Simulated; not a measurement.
# What other settings do to the phonons of YbSe (Fm-3m)

Which inputs matter for the phonons of YbSe (Fm-3m), and which break the run?

Program: an electronic-structure code. Level of theory: DFT PBEsol+U, scalar-relativistic, plane waves, PAW. Results are calculated unless marked as measured.

Most raw output is cut from this account.

The database entry behind the starting cell is an old determination (1939), so it need not match the best structure at ambient conditions.

### Step 1. Set-up

Symmetry: Fm-3m, No. 225, cubic system. The conventional cell has a = 5.846 Å, b = 5.846 Å, c = 5.846 Å, α = 90.00°, β = 90.00°, γ = 90.00°. Nearest to Yb lie 6 Se at 2.92 Å. Se has 6 Yb at 2.92 Å nearest. Farther neighbours and most contacts between anions are not listed.

### Step 2. Zone-centre response

The cell comes from relaxations at this level that are not shown. The zone centre comes first: it holds the modes that light can see, as far as symmetry allows. The response to a homogeneous field gives the Born charges and the dielectric tensor.

Contents of input.yaml:

```yaml
crystal:
  lattice:
    - [0.0, 2.9230437209, 2.9230437209]
    - [2.9230437209, 0.0, 2.9230437209]
    - [2.9230437209, 2.9230437209, 0.0]
  atoms:
    - { symbol: Yb, position: [0.0, 0.0, 0.0] }
    - { symbol: Se, position: [0.5, 0.5, 0.5] }
kpoints:
  mp_grid: { grid: [8, 8, 8] }
hamiltonian:
  xc: pbesol
  hubbard: { sites: [{ species: Yb, l: f, u_eff: 6.0 }] }
scf:
  occupations: { method: fixed }
  convergence: { dr2_threshold: 1.0e-10 }
output:
  eigenvalues: true
phonons:
  method: dfpt
  dielectric: true
  rigid_motions: translations
```

Command:

```bash
$ dft run input.yaml --threads 8 --pin off --max-ram 14336MiB --backend cpu --events-out ev --progress --plain --runs-dir out
```

Wall time 12 s (8 threads of Intel Xeon 6975P-C (Granite Rapids), shared host); peak memory 0.8 GiB.

Numbers from this step:

* gap on the k-mesh: 0.7901 eV
* volume per atom: 24.98 Å³
* sum-rule residual before enforcement: 2.90e-4 eV/Å²
* miss of the charge sum rule: 6.80e-4 e
* estimated error of the dielectric tensor: 0.02250
* estimated error of the Born charges: 0.02503 e
* point group: m-3m
* highest optical mode at the zone centre (no LO-TO term): 133.0 cm⁻¹
* lowest optical zone-centre mode: 133.0 cm⁻¹
* mean high-frequency dielectric constant: 7.764
* largest Born charge (third of the trace): 2.493 e
* mean static dielectric constant: 14.14
* top of the zone-centre spectrum with the field: 179.5 cm⁻¹

Without the LO-TO term. Patterns of degenerate modes are one choice out of their space. Modes at Γ, with each element's share of the kinetic energy:

```tsv
mode	frequency (cm⁻¹)	symmetry	Yb %	Se %
1	0.0	acoustic	69	31
2	0.0	acoustic	69	31
3	0.0	acoustic	69	31
4	133.0	T1u	31	69
5	133.0	T1u	31	69
6	133.0	T1u	31	69
```

Displacements in mode 5 (133.0 cm⁻¹), the largest set to 1:
```
Yb1  0.00  0.00 -0.46
Se2  0.00  0.00  1.00
```

Before it was imposed, the acoustic sum rule was missed by 2.9e-4 eV/Å² and the charge sum rule by 6.8e-4 e. Small misses are needed for a sound result but don't prove that mesh and cutoff are converged. The lowest optical mode is real, 133 cm⁻¹.

The log warns of the k mesh: “the force constants stand on the 8×8×8 k-mesh, whose period is 12.29 times the interband length at k = (0.0000, -0.5000, -0.5000), direct gap 1.299 eV, under 14: take them and everything formed from them as unconverged”.

### Step 3. Phonons on a q mesh

Stability and thermal properties need the whole zone. Linear response on a 4×4×4 q mesh gives force constants as far as a supercell of that size would, and the tensors from the zone-centre run are typed in so that the long-range dipole term is interpolated apart.

input.yaml, the sections that differ from step 2:

```yaml
phonons:
  method: dfpt
  qmesh: [4, 4, 4]
  temperatures: { t_max: 1000, t_step: 50 }
  qpath:
    path:
      - [[0.0, 0.0, 0.0], [0.5, 0.0, 0.5], [0.625, 0.25, 0.625]]
      - [[0.375, 0.375, 0.75], [0.0, 0.0, 0.0], [0.5, 0.5, 0.5], [0.5, 0.25, 0.75], [0.5, 0.0, 0.5]]
    npoints: 10
  non_analytic_term:
    high_frequency_dielectric_tensor: [[7.7643, 0.0, 0.0], [0.0, 7.7643, 0.0], [0.0, 0.0, 7.7643]]
    born_effective_charges:
      - { species: Yb, tensor: [[2.4926, 0.0, 0.0], [0.0, 2.4926, 0.0], [0.0, 0.0, 2.4926]] }
      - { species: Se, tensor: [[-2.4926, 0.0, 0.0], [0.0, -2.4926, 0.0], [0.0, 0.0, -2.4926]] }
    source: "zone-centre run at this cell"
# crystal, kpoints, hamiltonian, scf, output: as in step 2
```

It took 62 s on 8 threads; peak memory 3.4 GiB; 6 min of CPU time.

Numbers from this step:

| Quantity | Value |
| --- | --- |
| sum-rule residual before enforcement | 2.74e-4 eV/Å² |
| lowest frequency on the path | 0 cm⁻¹ |
| highest frequency on the path or at a solved wavevector | 179.5 cm⁻¹ |
| mean frequency | 110.6 cm⁻¹ |
| Debye temperature (second moment) | 218 K |
| logarithmic mean frequency | 102.6 cm⁻¹ |
| lowest mode on the q mesh (acoustic modes at Γ apart) | 42.56 cm⁻¹ |
| zero-point energy per atom | 20.57 meV |
| heat capacity at 300 K | 24.30 J/(mol atoms K) |
| vibrational entropy at 300 K | 42.95 J/(mol atoms K) |
| edges of the widest gap between branches, on path and mesh | 121.6, 131.5 cm⁻¹ |

Frequencies (cm⁻¹) solved at each irreducible wavevector; negative means imaginary. Frequencies by wavevector, by row:

```tsv
q in reciprocal lattice units	star	mode 1	mode 2	mode 3	mode 4	mode 5	mode 6
0 0 0	1	0	0	0	133	133	133
0 0 0.25	8	54.1	54.1	77.4	134.4	134.4	174.7
0 0 -0.5	4	78.6	78.6	121.6	131.5	131.5	160
0 0.25 0.25	6	42.6	42.6	92.1	139.3	139.3	157.4
0 0.25 -0.5	24	68	75.7	94.7	137.6	145.2	157.5
0 0.25 -0.25	12	60.2	77.9	106.2	132.2	147.9	156.7
0 -0.5 -0.5	3	56.9	56.9	78.9	141.6	141.6	158.2
0.25 -0.5 -0.25	6	70.6	70.6	92.9	141.5	152.6	152.6
```

Symmetry leaves 8 wavevectors to solve. The lowest mode among them, the acoustic zeros apart, lies at q = (0, 0.25, 0.25) and is real, 42.6 cm⁻¹.

### Step 4. Test: a path without a q mesh

The change under test: a path without a q mesh. Against the base run the input also has no typed dielectric and Born tensors and a cap on SCF iterations.

input.yaml, the sections that differ from step 3:

```yaml
scf:
  occupations: { method: fixed }
  convergence: { dr2_threshold: 1.0e-10 }
  max_iter: 70
phonons:
  method: dfpt
  qpath: { path: [[0, 0, 0], [0.5, 0, 0]], npoints: 10 }
# crystal, kpoints, hamiltonian, output: as in step 3
```

It took 0.02 s on 8 threads; peak memory 0.042 GiB.

The program refused the input before any cycle.

The program's message: “Error: invalid value for `phonons.qpath`: set with method: dfpt but no qmesh — the dispersion is interpolated from the force constants that qmesh's solves give; without qmesh the run has at most the z …”

The fault put into the input: a path without a q mesh.

### Step 5. Test: symmetry off

The change under test: symmetry off. The result should not change, only the cost. Against the base run the input also has no typed dielectric and Born tensors and no q mesh.

input.yaml, the sections that differ from step 4:

```yaml
crystal:
  lattice:
    - [0.0, 2.9230437209, 2.9230437209]
    - [2.9230437209, 0.0, 2.9230437209]
    - [2.9230437209, 2.9230437209, 0.0]
  atoms:
    - { symbol: Yb, position: [0.0, 0.0, 0.0] }
    - { symbol: Se, position: [0.5, 0.5, 0.5] }
  symmetry: { detect: false }
scf:
  occupations: { method: fixed }
  convergence: { dr2_threshold: 1.0e-10 }
phonons:
  method: dfpt
# kpoints, hamiltonian, output: as in step 4
```

It took 34 s on 8 threads; peak memory 4.3 GiB.

Numbers from this step:

- sum-rule residual before enforcement: 2.45e-4 eV/Å²

Without the LO-TO term. Patterns of degenerate modes are one choice out of their space. Modes at Γ, with each element's share of the kinetic energy:

```tsv
mode	frequency (cm⁻¹)	symmetry	Yb %	Se %
1	0.0	acoustic	69	31
2	0.0	acoustic	69	31
3	0.0	acoustic	69	31
4	133.0	T1u	31	69
5	133.0	T1u	31	69
6	133.0	T1u	31	69
```

With symmetry off the modes at Γ move by less than 0.1 cm⁻¹.

### Step 6. Test: Fermi-Dirac smearing 0.025 eV

The change under test: Fermi-Dirac smearing 0.025 eV. Smearing changes how the states near the Fermi level or the gap screen a displacement. Against the base run the input also has a 2×2×2 q mesh and no typed dielectric and Born tensors.

Changes to input.yaml since step 5:

```diff
@@ -8,3 +8,2 @@
     - { symbol: Se, position: [0.5, 0.5, 0.5] }
-  symmetry: { detect: false }
 kpoints:
@@ -15,3 +14,3 @@
 scf:
-  occupations: { method: fixed }
+  occupations: { method: fermi_dirac, width: 0.025 }
   convergence: { dr2_threshold: 1.0e-10 }
@@ -21 +20,8 @@
   method: dfpt
+  qmesh: [2, 2, 2]
+  temperatures: { t_max: 1000, t_step: 50 }
+  qpath:
+    path:
+      - [[0.0, 0.0, 0.0], [0.5, 0.0, 0.5], [0.625, 0.25, 0.625]]
+      - [[0.375, 0.375, 0.75], [0.0, 0.0, 0.0], [0.5, 0.5, 0.5], [0.5, 0.25, 0.75], [0.5, 0.0, 0.5]]
+    npoints: 10
```

Run time: 20 s. Hardware: 8 threads; peak memory 1.7 GiB.

Numbers from this step:

```yaml
sum_rule_residual_before_enforcement: 1.22e-4 eV/Å²
mean_frequency: 110.1 cm⁻¹
debye_temperature_second_moment: 216 K
lowest_mode_on_the_q_mesh_acoustic_modes_at_gamma_apart: 56.85 cm⁻¹
zero_point_energy_per_atom: 20.47 meV
heat_capacity_at_300_k: 24.31 J/(mol atoms K)
vibrational_entropy_at_300_k: 42.94 J/(mol atoms K)
```

Frequencies (cm⁻¹) solved at each irreducible wavevector; negative means imaginary. Frequencies by wavevector, by row:

```tsv
q in reciprocal lattice units	star	mode 1	mode 2	mode 3	mode 4	mode 5	mode 6
0 0 0	1	0	0	0	133	133	133
0 0 -0.5	4	78.6	78.6	121.6	131.5	131.5	160
0 -0.5 -0.5	3	56.9	56.9	78.9	141.6	141.6	158.2
```

Without the LO-TO term. Patterns of degenerate modes are one choice out of their space. The modes at Γ (shares of kinetic energy by element, %):

```tsv
mode	frequency (cm⁻¹)	symmetry	Yb %	Se %
1	0.0	acoustic	69	31
2	0.0	acoustic	69	31
3	0.0	acoustic	69	31
4	133.0	T1u	31	69
5	133.0	T1u	31	69
6	133.0	T1u	31	69
```

With Fermi-Dirac smearing 0.025 eV the modes at Γ move by less than 0.1 cm⁻¹. The gap is many times the width, so the smearing changes the occupations by next to nothing.

### Step 7. Summary of results

| Quantity | Value |
| --- | --- |
| highest optical mode at the zone centre (no LO-TO term), base | 133 cm⁻¹ |
| lowest optical zone-centre mode, base | 133 cm⁻¹ |
| highest optical mode at the zone centre (no LO-TO term), symmetry off | 133 cm⁻¹ |
| lowest optical zone-centre mode, symmetry off | 133 cm⁻¹ |
| highest optical mode at the zone centre (no LO-TO term), Fermi-Dirac smearing 0.025 eV | 133 cm⁻¹ |
| lowest optical zone-centre mode, Fermi-Dirac smearing 0.025 eV | 133 cm⁻¹ |

What this shows: With a path without a q mesh the run was refused at the start: a path without a q mesh. With symmetry off the modes at Γ move by less than 0.1 cm⁻¹. With Fermi-Dirac smearing 0.025 eV the modes at Γ move by less than 0.1 cm⁻¹. The gap is many times the width, so the smearing changes the occupations by next to nothing. With the field response the log warns that the k mesh is coarse for the force constants too, so the frequencies may not be converged. The phonon runs are without spin polarisation, although Yb often carries a moment. Spin-orbit coupling is left out, which can matter for the heavy elements here. These are harmonic frequencies at zero temperature: anharmonic shifts, linewidths and thermal expansion are left out.

[Logs are printed without paths, hosts, clocks, repeated set-up lines and the standing remarks that a program may print on its own settings, such as how far it seeks lower states.]

[Hosts, paths, dates, database ids (printed as entryN), source tags and the programs' standing remarks are cut or masked in the printed files.]
